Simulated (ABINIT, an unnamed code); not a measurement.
# ZrSe2 (P-3m1): zone-centre phonons, part 2 of 3

Aim: the zone-centre modes of ZrSe2 (P-3m1).

ABINIT 10.8.3; DFT LDA, scalar-relativistic, plane waves, JTH PAW pseudopotentials.

So far. Step 2 (Relaxing the cell and atoms): The volume changes by -0.3 % from the cell with which this run began. The relaxed cell has a = 3.689, c = 5.950 Å (conventional setting).

## 4. Zone-centre response

At q = 0 one unit cell holds all displacements. The response is solved for single atoms along the cell's directions, and symmetry skips those that follow from others. The crystal is treated as a metal, which screens a static field, so no field response is asked.

The input, dfpt_gamma.abi:

```

# common to the responses
getwfk_filepath "gso_WFK"
kptopt 2
nqpt 1
qpt 0.0 0.0 0.0
asr 0
chneut 0

# displacements
rfphon 1
rfatpol 1 3
rfdir 1 1 1
tolvrs 1.0d-10
prtwf 0

# basis, mesh and filling
ecut 18.0
pawecutdg 36.0
ngkpt 9 9 6
nshiftk 1
shiftk 0.0 0.0 0.0
istwfk *1
occopt 7
tsmear 0.01
nband 19
nstep 100
diemac 1000000.0
prtebands 0
prtgsr 0

# cell and atoms
acell 6.970406572 6.970406572 11.24336302
rprim 
    1.0 0.0 0.0
    -0.5 0.8660254038 0.0
    0.0 0.0 1.0
ntypat 2
znucl 40 34
natom 3
typat 1 2 2
xred 
    0.0 0.0 0.0
    2/3 1/3 0.7332368468
    1/3 2/3 0.2667631532
pp_dirpath "./pseudo"
pseudos "Zr.xml, Se.xml"
```

On the command line:

```console
> OMP_NUM_THREADS=1 mpirun -n 4 abinit dfpt_gamma.abi > dfpt_gamma.log
```

Numbers of over 12 decimals in the logs are rounded to 6 here.

dfpt_gamma.abo, the main output file:

```text
[banners, grids, parts of the stress and lines that vanish by symmetry left out]
- input  file    -> dfpt_gamma.abi
- output file    -> dfpt_gamma.abo
- root for input  files -> dfpt_gammai
- root for output files -> dfpt_gammao

-   ./pseudo/Zr.xml
-   ./pseudo/Se.xml
 Symmetries : space group P-3 m 1 (#164); Bravais hP (primitive hexag.)
================================================================================
 Values of the parameters that define the memory need of the present run (RF).
     intxc =       0      iscf =       7    lmnmax =      18     lnmax =       6
     mgfft =      45  mpssoang =       3    mqgrid =    3001     natom =       3
  nloc_mem =       2    nspden =       1   nspinor =       1    nsppol =       1
      nsym =      12    n1xccc =       1    ntypat =       2    occopt =       7
   xclevel =       1
-    mband =          19        mffmem =           1         mkmem =          61
-   mkqmem =          61        mk1mem =          61           mpw =        1762
      nfft =       40500          nkpt =         244
- my_mband =          19
Pmy_natom=         1
================================================================================
[...]
--------------------------------------------------------------------------------
------------- Echo of variables that govern the present computation ------------
--------------------------------------------------------------------------------
-
- outvars: echo of selected default values
-   iomode0 =  0 , fftalg0 =312 , wfoptalg0 = 10
-
- outvars: echo of global parameters not present in the input file
-  max_nthreads =    1
-
 -outvars: echo values of preprocessed input variables
 [... echo left out ...]
[...]
chkinp: Checking input parameters for consistency.

[...]
== DATASET  1 ==================================================================
-   mpi_nproc: 4, omp_nthreads: 1 (-1 if OMP is not activated)

--- !DatasetInfo
iteration_state: {dtset: 1, }
dimensions: {natom: 3, nkpt: 244, mband: 19, nsppol: 1, nspinor: 1, nspden: 1, mpw: 1762, }
cutoff_energies: {ecut:  18.0, pawecutdg:  36.0, }
electrons: {nelect:   2.40000000E+01, charge:   0.00000000E+00, occopt:   7.00000000E+00, tsmear:   1.00000000E-02, }
meta: {optdriver: 1, rfphon: 1, }
...

 mkfilename: getwfk from: gso_WFK

 Real(R)+Recip(G) space primitive vectors, cartesian coordinates (Bohr,Bohr^-1):
 R(1)=  6.9704066  0.0000000  0.0000000  G(1)=  0.1434637  0.0828288  0.0000000
 R(2)= -3.4852033  6.0365492  0.0000000  G(2)=  0.0000000  0.1656576  0.0000000
 R(3)=  0.0000000  0.0000000 11.2433630  G(3)=  0.0000000  0.0000000  0.0889414
 Unit cell volume ucvol=  4.7308926E+02 bohr^3
 Angles (23,13,12)=  9.00000000E+01  9.00000000E+01  1.20000000E+02 degrees
 setup1 : take into account q-point for computing boxcut.

 Coarse grid specifications (used for wave-functions):

 getcut: wavevector=  0.0000  0.0000  0.0000  ngfft=  30  30  45
         ecut(hartree)=     18.000   => boxcut(ratio)=   2.04906

 Fine grid specifications (used for densities):

 getcut: wavevector=  0.0000  0.0000  0.0000  ngfft=  40  40  64
         ecut(hartree)=     36.000   => boxcut(ratio)=   2.10750

--- Pseudopotential description ------------------------------------------------
- pspini: atom type   1  psp file is ./pseudo/Zr.xml

- pspini: atom type   2  psp file is ./pseudo/Se.xml

   1.84630739E+03                                ecore*ucvol(ha*bohr**3)
[...]
==>  initialize data related to q vector <==

 The list of irreducible perturbations for this q vector is:
    1)    idir= 1    ipert=   1
    2)    idir= 3    ipert=   1
    3)    idir= 1    ipert=   2
    4)    idir= 3    ipert=   2

[...]
The perturbation idir=   2  ipert=   1 is
 symmetric of a previously calculated perturbation.
 So, its SCF calculation is not needed.

 The perturbation idir=   2  ipert=   2 is
 symmetric of a previously calculated perturbation.
 So, its SCF calculation is not needed.

 The perturbation idir=   1  ipert=   3 is
 symmetric of a previously calculated perturbation.
 So, its SCF calculation is not needed.

 The perturbation idir=   2  ipert=   3 is
 symmetric of a previously calculated perturbation.
 So, its SCF calculation is not needed.

 The perturbation idir=   3  ipert=   3 is
 symmetric of a previously calculated perturbation.
 So, its SCF calculation is not needed.

[...]
Perturbation wavevector (in red.coord.)   0.000000  0.000000  0.000000
 Perturbation : displacement of atom   1   along direction   1
 Found     2 symmetries that leave the perturbation invariant.

[...]
dfpt_looppert : total number of electrons, from k and k+q
  fully or partially occupied states are    2.400000E+01 and    2.400000E+01.
 Initialisation of the first-order wave-functions :
  ireadwf=   0

--- !BeginCycle
iteration_state: {dtset: 1, }
solver: {iscf: 7, nstep: 100, nline: 4, wfoptalg: 10, }
tolerances: {tolvrs: 1.00E-10, }
...

     iter   2DEtotal(Ha)        deltaE(Ha) residm    vres2
-ETOT  1   846.78283763046     -8.126E+02 3.441E+00 2.564E+06
 ETOT  2   14.333938323044     -8.324E+02 7.389E-01 5.704E+04
 ETOT  3   2.634977     -1.170E+01 3.193E-02 4.894E+03
[...]
At SCF step   13       vres2   =  5.18E-11 < tolvrs=  1.00E-10 =>converged.
[...]
Mean square residual over all n,k,spin=   64.552E-18; max=  76.151E-17

 Fourteen components of 2nd-order total energy (hartree) are
 1,2,3: 0th-order hamiltonian combined with 1st-order wavefunctions
     kin0=   3.71697960E+02 eigvalue=   1.71517910E+02  local=  -2.55582269E+02
 4,5,6: 1st-order hamiltonian combined with 1st and 0th-order wfs
 loc psp =  -2.57429790E+03  Hartree=   5.69503758E+02     xc=  -8.69870730E+01
 note that "loc psp" includes a xc core correction that could be resolved
 7,8,9: eventually, occupation + non-local contributions
    edocc=   3.64137181E+02     enl0=   9.80516993E+01   enl1=  -3.15811403E+02
 10: eventually, PAW "on-site" Hxc contribution: epaw1=   3.72778163E-03
 1-10 gives the relaxation energy (to be shifted if some occ is /=2.0)
   erelax=  -1.65776641E+03
 11,12,13 Non-relaxation  contributions : frozen-wavefunctions and Ewald
 fr.local=   1.30305022E+03 fr.nonlo=   2.87688822E+02  Ewald=   5.45435965E+01
 14,15 Frozen wf xc core corrections (1) and (2)
 frxc 1  =  -1.11466178E+01  frxc 2 =   2.52717082E+01
 16 Contribution from 1st-order change of wavefunctions overlap
 eovl1 =  -2.12711703E+02
 Resulting in :
 2DEtotal=    0.1641318286E+01 Ha. Also 2DEtotal=    0.446625458373E+02 eV
    (2DErelax=   -1.6577664129E+03 Ha. 2DEnonrelax=    1.6594077312E+03 Ha)
    (  non-var. 2DEtotal :    1.6413749646E+00 Ha)

[...]
Perturbation wavevector (in red.coord.)   0.000000  0.000000  0.000000
 Perturbation : displacement of atom   1   along direction   3
 Found     6 symmetries that leave the perturbation invariant.

[...]
dfpt_looppert : total number of electrons, from k and k+q
  fully or partially occupied states are    2.400000E+01 and    2.400000E+01.
 Initialisation of the first-order wave-functions :
  ireadwf=   0

--- !BeginCycle
iteration_state: {dtset: 1, }
solver: {iscf: 7, nstep: 100, nline: 4, wfoptalg: 10, }
tolerances: {tolvrs: 1.00E-10, }
...

     iter   2DEtotal(Ha)        deltaE(Ha) residm    vres2
-ETOT  1   6708.0914844691      1.886E+03 1.498E+01 5.950E+07
[...]
At SCF step   16       vres2   =  3.68E-11 < tolvrs=  1.00E-10 =>converged.
[...]
Mean square residual over all n,k,spin=   69.178E-19; max=  18.651E-17

 Fourteen components of 2nd-order total energy (hartree) are
 1,2,3: 0th-order hamiltonian combined with 1st-order wavefunctions
     kin0=   9.86882706E+02 eigvalue=   4.37878128E+02  local=  -6.71534974E+02
 4,5,6: 1st-order hamiltonian combined with 1st and 0th-order wfs
 loc psp =  -7.42115999E+03  Hartree=   1.82768100E+03     xc=  -2.28936524E+02
 note that "loc psp" includes a xc core correction that could be resolved
 7,8,9: eventually, occupation + non-local contributions
    edocc=   9.89458245E+02     enl0=   2.55556183E+02   enl1=  -9.80198626E+02
 10: eventually, PAW "on-site" Hxc contribution: epaw1=   2.73486188E-02
 1-10 gives the relaxation energy (to be shifted if some occ is /=2.0)
   erelax=  -4.80434651E+03
 11,12,13 Non-relaxation  contributions : frozen-wavefunctions and Ewald
 fr.local=   3.73471014E+03 fr.nonlo=   8.51124581E+02  Ewald=   1.99703535E+02
 14,15 Frozen wf xc core corrections (1) and (2)
 frxc 1  =  -2.89963550E+01  frxc 2 =   6.57063515E+01
 16 Contribution from 1st-order change of wavefunctions overlap
 eovl1 =  -6.03667148E+02
 Resulting in :
 2DEtotal=    0.1790174887E+02 Ha. Also 2DEtotal=    0.487131403049E+03 eV
    (2DErelax=   -4.8043465079E+03 Ha. 2DEnonrelax=    4.8222482567E+03 Ha)
    (  non-var. 2DEtotal :    1.7901799296E+01 Ha)

[...]
Perturbation wavevector (in red.coord.)   0.000000  0.000000  0.000000
 Perturbation : displacement of atom   2   along direction   1
 The set of symmetries contains only one element for this perturbation.

[...]
dfpt_looppert : total number of electrons, from k and k+q
  fully or partially occupied states are    2.400000E+01 and    2.400000E+01.
 Initialisation of the first-order wave-functions :
  ireadwf=   0

--- !BeginCycle
iteration_state: {dtset: 1, }
solver: {iscf: 7, nstep: 100, nline: 4, wfoptalg: 10, }
tolerances: {tolvrs: 1.00E-10, }
...

     iter   2DEtotal(Ha)        deltaE(Ha) residm    vres2
-ETOT  1   53.685836063160     -9.218E+01 5.697E-01 1.892E+05
[...]
At SCF step   13       vres2   =  2.11E-11 < tolvrs=  1.00E-10 =>converged.
[...]
Mean square residual over all n,k,spin=   21.589E-18; max=  58.263E-17

 Fourteen components of 2nd-order total energy (hartree) are
 1,2,3: 0th-order hamiltonian combined with 1st-order wavefunctions
     kin0=   1.17851281E+02 eigvalue=  -2.43046938E+00  local=  -5.15122330E+01
 4,5,6: 1st-order hamiltonian combined with 1st and 0th-order wfs
 loc psp =  -2.38166775E+02  Hartree=   5.55190118E+01     xc=  -1.96158927E+01
 note that "loc psp" includes a xc core correction that could be resolved
 7,8,9: eventually, occupation + non-local contributions
    edocc=   1.59396871E+01     enl0=   1.76316749E-01   enl1=  -2.16746492E+01
 10: eventually, PAW "on-site" Hxc contribution: epaw1=   4.62457768E-04
 1-10 gives the relaxation energy (to be shifted if some occ is /=2.0)
   erelax=  -1.43913260E+02
 11,12,13 Non-relaxation  contributions : frozen-wavefunctions and Ewald
 fr.local=   6.66888278E+01 fr.nonlo=   3.99405418E+01  Ewald=   2.96802170E+01
 14,15 Frozen wf xc core corrections (1) and (2)
 frxc 1  =  -1.21228968E+02  frxc 2 =   1.30783854E+02
 16 Contribution from 1st-order change of wavefunctions overlap
 eovl1 =  -1.39925788E+01
 Resulting in :
 2DEtotal=    0.1951212104E+01 Ha. Also 2DEtotal=    0.530951862222E+02 eV
    (2DErelax=   -1.4391326032E+02 Ha. 2DEnonrelax=    1.4586447243E+02 Ha)
    (  non-var. 2DEtotal :    1.9511813006E+00 Ha)

[...]
Perturbation wavevector (in red.coord.)   0.000000  0.000000  0.000000
 Perturbation : displacement of atom   2   along direction   3
 Found     6 symmetries that leave the perturbation invariant.

--------------------------------------------------------------------------------

--------------------------------------------------------------------------------

 dfpt_looppert : total number of electrons, from k and k+q
  fully or partially occupied states are    2.400000E+01 and    2.400000E+01.
 Initialisation of the first-order wave-functions :
  ireadwf=   0

--- !BeginCycle
iteration_state: {dtset: 1, }
solver: {iscf: 7, nstep: 100, nline: 4, wfoptalg: 10, }
tolerances: {tolvrs: 1.00E-10, }
...

     iter   2DEtotal(Ha)        deltaE(Ha) residm    vres2
-ETOT  1   2354.4255243030      1.852E+03 1.885E+00 2.175E+07
[...]
ETOT 15   11.683990056410     -1.580E-11 1.594E-15 5.476E-10
 ETOT 16   11.683990056422      1.228E-11 9.725E-17 8.440E-11

 At SCF step   16       vres2   =  8.44E-11 < tolvrs=  1.00E-10 =>converged.
[...]
Mean square residual over all n,k,spin=   10.288E-18; max=  97.252E-18

 Fourteen components of 2nd-order total energy (hartree) are
 1,2,3: 0th-order hamiltonian combined with 1st-order wavefunctions
     kin0=   3.17662763E+02 eigvalue=  -7.19154230E+00  local=  -1.41084065E+02
 4,5,6: 1st-order hamiltonian combined with 1st and 0th-order wfs
 loc psp =  -8.39495776E+02  Hartree=   2.38843816E+02     xc=  -5.12558803E+01
 note that "loc psp" includes a xc core correction that could be resolved
 7,8,9: eventually, occupation + non-local contributions
    edocc=   3.60856925E+01     enl0=   1.99309727E+00   enl1=  -4.60094077E+01
 10: eventually, PAW "on-site" Hxc contribution: epaw1=   1.29617839E-02
 1-10 gives the relaxation energy (to be shifted if some occ is /=2.0)
   erelax=  -4.90438342E+02
 11,12,13 Non-relaxation  contributions : frozen-wavefunctions and Ewald
 fr.local=   1.45080228E+02 fr.nonlo=   1.23716165E+02  Ewald=   2.08201283E+02
 14,15 Frozen wf xc core corrections (1) and (2)
 frxc 1  =  -3.15630496E+02  frxc 2 =   3.40755152E+02
 16 Contribution from 1st-order change of wavefunctions overlap
 eovl1 =  -4.76856595E+01
 Resulting in :
 2DEtotal=    0.1168399006E+02 Ha. Also 2DEtotal=    0.317937566320E+03 eV
    (2DErelax=   -4.9043834180E+02 Ha. 2DEnonrelax=    5.0212233185E+02 Ha)
    (  non-var. 2DEtotal :    1.1684080301E+01 Ha)

[...]
---- first-order wavefunction calculations are completed ----

 ==> Compute Derivative Database <==

 [... matrices left out ...]
  Phonon wavevector (reduced coordinates) :  0.00000  0.00000  0.00000
 Phonon energies in Hartree :
   4.214335E-06  6.559869E-06  6.559869E-06  5.661548E-04  5.661548E-04
   6.637700E-04  6.637700E-04  8.901869E-04  1.159070E-03
 Phonon frequencies in cm-1    :
-  9.249396E-01  1.439725E+00  1.439725E+00  1.242566E+02  1.242566E+02
-  1.456807E+02  1.456807E+02  1.953734E+02  2.543865E+02

== END DATASET(S) ==============================================================
================================================================================

 -outvars: echo values of variables after computation
            acell      6.9704065720E+00  6.9704065720E+00  1.1243363020E+01 Bohr
           etotal      1.1683990056E+01
            fcart      0.0000000000E+00  0.0000000000E+00  0.0000000000E+00
           strten      0.0000000000E+00  0.0000000000E+00  0.0000000000E+00
================================================================================
```

Hardware: 4 MPI ranks of Intel Xeon at 2.70GHz, shared host.

Read from the output:

* largest acoustic frequency at the zone centre before the sum rule: 1.44 cm⁻¹
* highest optical zone-centre mode (no LO-TO term): 254.4 cm⁻¹
* lowest optical zone-centre mode: 124.3 cm⁻¹

The acoustic modes at Γ come out as far as 1.4 cm⁻¹ from zero, where they should vanish, a small numerical error.

(Continued in part 3 of 3.)

[Host names and launcher messages were left out of these logs when they were recorded.]

[Logs are printed without paths, hosts, clocks, repeated set-up lines and the standing remarks that a program may print on its own settings, such as how far it seeks lower states.]

[Hosts, paths, dates, database ids (printed as entryN), source tags and the programs' standing remarks are cut or masked in the printed files.]
